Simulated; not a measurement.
# LiF (Griceite, Fm-3m): modes against uniaxial strain along [110], part 3 of 3

Wanted: the shifts of the zone-centre modes of LiF (Griceite, Fm-3m) with strain.

DFT LDA, scalar-relativistic, plane waves, PAW; PAW set soft_1.

So far, highest optical mode at the zone centre (no LO-TO term) (cm⁻¹): step 5 (modes at rest) 339; step 7 (strain 4 %) 382.

## Step 9: Zone-centre modes of the member: uniaxial strain of -4 % along [110]

The zone-centre modes follow for uniaxial strain of -4 % along [110].

input.yaml reads:

```yaml
crystal:
  lattice:
    - [-0.0451700869, 1.9206509726, 1.974399439]
    - [1.9206509726, -0.0451700869, 1.974399439]
    - [1.8754808857, 1.8754808857, 0.0]
  atoms:
    - { symbol: Li, position: [0.0, 0.0, 0.0] }
    - { symbol: F, position: [0.5, 0.5, 0.5] }
kpoints:
  mp_grid: { grid: [12, 12, 12] }
hamiltonian:
  xc: lda
  pseudopotentials: { kind: paw, paw: { folder: soft_1 }, xc_functional: pbe }
scf:
  occupations: { method: fixed }
output:
  eigenvalues: true
phonons:
  method: dfpt
```

Run with:

```console
$ dft run input.yaml --threads 4 --pin off --max-ram 10240MiB --backend cpu --events-out ev --progress --plain --runs-dir out
```

Numbers of over 12 decimals in the logs are rounded to 6 here.

The program printed:

```text
[...]
Crystal: 2 atoms, lattice volume = 14.559 Å³
Basis set: ecut = 420 eV, 295 PW (Γ), exchange–correlation on 40×40×40 points (8 copies of the dense FFT grid, shifted against one another)
Bands: 9, of which v1, the nominal top of the filled ones, is band 5 counted from 1 (4 counted from 0)
Symmetry: 8 space group operations
k-points: 476 of 1728 (irreducible under 4 space group operations)
[...]
SCF converged after 7 iterations
Free energy (F): -998.689954 eV
[...]
Internal energy: -998.689954 eV  (E = F + TS)
E sigma→0 (E₀):  -998.689954 eV
Fermi energy:    1.686152 eV
[...]
--- Band table (eV; the first three rows and the last of 476) ---
[...]
ASR residual: 2.123e-4 → 0.000e0 eV/Å²; symmetrization residual: 4.039e-7 eV/Å²
  ASR residual per site (eV/Å²): 5.58e-5 2.12e-4
  Γ frequencies (cm⁻¹): 0.00 0.00 0.00 296.22 387.19 393.00
[...]
```

Elapsed: 5.8 s, on 4 threads of Arm Neoverse V1, shared host; peak memory 0.43 GiB; 20 s of CPU time.

Numbers from this step:

```yaml
sum_rule_residual_before_enforcement: 2.12e-4 eV/Å²
highest_optical_mode_at_the_zone_centre_no_lo_to_term: 393 cm⁻¹
lowest_optical_zone_centre_mode: 296.2 cm⁻¹
```

Without the LO-TO term. Patterns of degenerate modes are one choice out of their space. The modes at Γ (shares of kinetic energy by element, %):

```
mode  frequency (cm⁻¹)  symmetry  Li %  F %
   1               0.0  acoustic    27   73
   2               0.0  acoustic    27   73
   3               0.0  acoustic    27   73
   4             296.2       B1u    73   27
   5             387.2       B3u    73   27
   6             393.0       B2u    73   27
```

Displacements in mode 4 (296.2 cm⁻¹), the largest set to 1:
```
Li1  0.00  0.00  1.00
F2   0.00  0.00 -0.37
```

Displacements in mode 6 (393.0 cm⁻¹), the largest set to 1:
```
Li1 -1.00  1.00  0.00
F2   0.37 -0.37  0.00
```

Without the LO-TO term the lowest optical mode is real, 296 cm⁻¹, and the highest lies at 393.0 cm⁻¹.

Between step 5 and this run (strain -4 %) the value for the highest optical mode at the zone centre (no LO-TO term) moves from 339 cm⁻¹ to 393 cm⁻¹ (+16 %).

## Step 10: All members side by side

The members are set side by side, also those not shown above.

Stress is positive in compression; energies are extrapolated to zero smearing, and E0 is that at rest; the edges not held and the atoms are relaxed in each cell. State of the crystal along the series:

```
strain (%)  stress along the axis (GPa)  free strain along [-110] (%)  free strain along [001] (%)  E - E0 (meV/atom)  gap on mesh (eV)
        -4                        7.107                        0.6242                        1.063               6.39             9.798
        -3                        5.149                        0.4447                       0.8076                3.5             9.783
        -2                        3.317                        0.2801                       0.5442              1.509             9.763
        -1                        1.602                         0.131                       0.2731             0.3669             9.739
         0                    -0.003897                             0                            0                  0             9.709
         1                       -1.501                       -0.1167                      -0.2837              0.339             9.609
         2                       -2.899                       -0.2183                      -0.5714              1.366              9.51
         3                       -4.202                       -0.3048                      -0.8628               3.01             9.412
         4                       -5.414                       -0.3768                       -1.156               5.21             9.314
```

Without the LO-TO term; optical modes are counted from below at rest and tracked from member to member by their patterns, and modes that stay within 0.3 cm⁻¹ of each other stand once; labels, where given, are those at rest; the edges not held and the atoms are relaxed in each cell. Optical modes along the series:

```
strain (%)  optical mode 1 T1u, moving along [-110] (cm⁻¹)  optical mode 2 T1u, moving along [110] (cm⁻¹)  optical mode 3 T1u, moving along [001] (cm⁻¹)
        -4                                             393                                          387.2                                          296.2
        -3                                           379.7                                            376                                          306.9
        -2                                           366.3                                          364.2                                          317.7
        -1                                           352.8                                          351.9                                          328.4
         0                                           339.1                                          339.1                                          339.1
         1                                           325.3                                          325.7                                          349.9
         2                                           311.4                                          311.7                                          360.7
         3                                           297.5                                          297.1                                          371.5
         4                                           283.4                                          281.8                                          382.2
```

Value and slope at zero strain of a cubic (a lower polynomial where under five rows exist) through the rows within 2 % of rest. Slopes at rest:

```
                                   mode  frequency (cm⁻¹)  shift per percent of strain (cm⁻¹)  shift per GPa of compressive stress (cm⁻¹)
optical mode 1 T1u, moving along [-110]             339.1                              -13.72                                        8.85
 optical mode 2 T1u, moving along [110]             339.1                              -13.14                                        8.48
 optical mode 3 T1u, moving along [001]             339.1                               10.72                                       -6.91
```

## Step 11: Outcome

| Item | Value |
| --- | --- |
| members | 9 |
| highest optical mode at the zone centre (no LO-TO term), at rest | 339.1 cm⁻¹ |
| Young’s modulus along [110] | 155 GPa |
| optical mode 1 T1u, moving along [-110], shift per percent | -13.72 cm⁻¹ |
| optical mode 2 T1u, moving along [110], shift per percent | -13.14 cm⁻¹ |
| optical mode 3 T1u, moving along [001], shift per percent | 10.72 cm⁻¹ |

In words: The stress changes by 1.55 GPa for each percent, a Young’s modulus of 155 GPa along [110]. For each percent the free edges respond with -0.12 % along [-110] and -0.28 % along [001]. The strain lowers the symmetry: the level at 339.1 cm⁻¹ splits, into 393.0, 387.2 and 296.2 cm⁻¹ at -4 %. The fastest shift in the table of slopes is -13.7 cm⁻¹ for each percent (optical mode 1 T1u, moving along [-110]), or 8.8 cm⁻¹ for each GPa of compressive stress. For small strain, the measured shift of a line that Raman or infrared light can see, divided by its slope, estimates the stress, if the state of stress is of this kind. For infrared-active modes these slopes hold for the transverse lines; longitudinal ones carry the field and shift otherwise. These are harmonic frequencies at zero temperature: anharmonic shifts, linewidths and thermal expansion are left out. The PAW files were made for PBE; the program adapts parts of them to the functional of the run, but their partial waves stay those of PBE, an approximation that was not tested in this session. Only the zone centre was solved, so an instability at another wavevector cannot show here.

[Logs are printed without paths, hosts, clocks, repeated set-up lines and the standing remarks that a program may print on its own settings, such as how far it seeks lower states.]

[Hosts, paths, dates, database ids (printed as entryN), source tags and the programs' standing remarks are cut or masked in the printed files.]
